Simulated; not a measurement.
Rows from a G0W0 calculation on HfSiO4 (Hafnon) (G0W0 on PBE (exact-exchange fraction 0.3), plane waves, PAW; PAW set soft_1; 4×4×4 mesh, 537 empty bands, screening to 150 eV, PAW set soft_1 files), in eV. Spin-orbit coupling is left out.

```
row                       k  band   start       Σx  Σc at the solution      Vxc
  A                       Γ    v1   7.473  -26.635               3.892  -22.950
  B                       Γ    c1  16.541  -11.378              -4.580  -16.323
  C  (0.000, 0.000, -0.500)    v1   6.849  -26.254               3.866  -22.533
  D                       Γ    c2  16.785  -11.583              -4.329  -16.313
  E                       Γ    v2   6.932  -27.012               3.735  -23.472
  F  (0.000, 0.000, -0.500)    c1  16.072  -10.362              -4.281  -14.963
```

Q: Give the quasiparticle energies and the shift of each level.

The quasiparticle equation reads E = start + Σx + Σc(E) − Vxc.

```
row  E (eV)  shift (eV)
  A   7.680      +0.207
  B  16.907      +0.365
  C   6.993      +0.144
  D  17.186      +0.401
  E   7.127      +0.195
  F  16.392      +0.320
```

The gap over the computed points goes from 8.59 eV to 8.71 eV.

Limits: not at the basis limit; no spin-orbit coupling.

Wall times in the study that this comes from, which may hold more runs than are used here (G0W0, HfSiO4, 12 atoms, 537 empty bands, screening cutoff 150 eV, contour deformation), all on 1 × NVIDIA H100 80GB HBM3 (shared by up to 6 runs) with 2 threads of AMD EPYC 7R13 (Zen 3), shared host:

| level | k-mesh | cutoff | runs | wall time |
| --- | --- | --- | --- | --- |
| PBE | 4×4×4 | 420 eV | 1 | 45 s |
| PBEh | 4×4×4 | 420 eV | 5 | 92 s to 2.4 min each |
| Hartree-Fock | 4×4×4 | 420 eV | 1 | 1.9 min |
| PBE+U | 4×4×4 | 420 eV | 3 | 37 to 50 s each |
| PBE | 2×2×2 | 420 eV | 1 | 7.1 s |
| PBE | 2×2×2 | 930 eV | 1 | 8.2 s |
| PBE | 2×2×2 | 1240 eV | 1 | 9.4 s |
| PBE | 2×2×2 | 3630 eV | 1 | 53 s |

[Paths, hosts, dates, memory and timing lines, banners, echoed tables and standing remarks are left out of the program output.]

[Logs are printed without paths, hosts, clocks, repeated set-up lines and the standing remarks that a program may print on its own settings, such as how far it seeks lower states.]

[Runs of the session that timed out or met a known fault of the program may be left out.]

[Cells called generated may have been cut or substituted from an entry of the Crystallography Open Database or the Materials Project.]

[Hosts, paths, dates, database ids (printed as entryN), source tags and the programs' standing remarks are cut or masked in the printed files.]
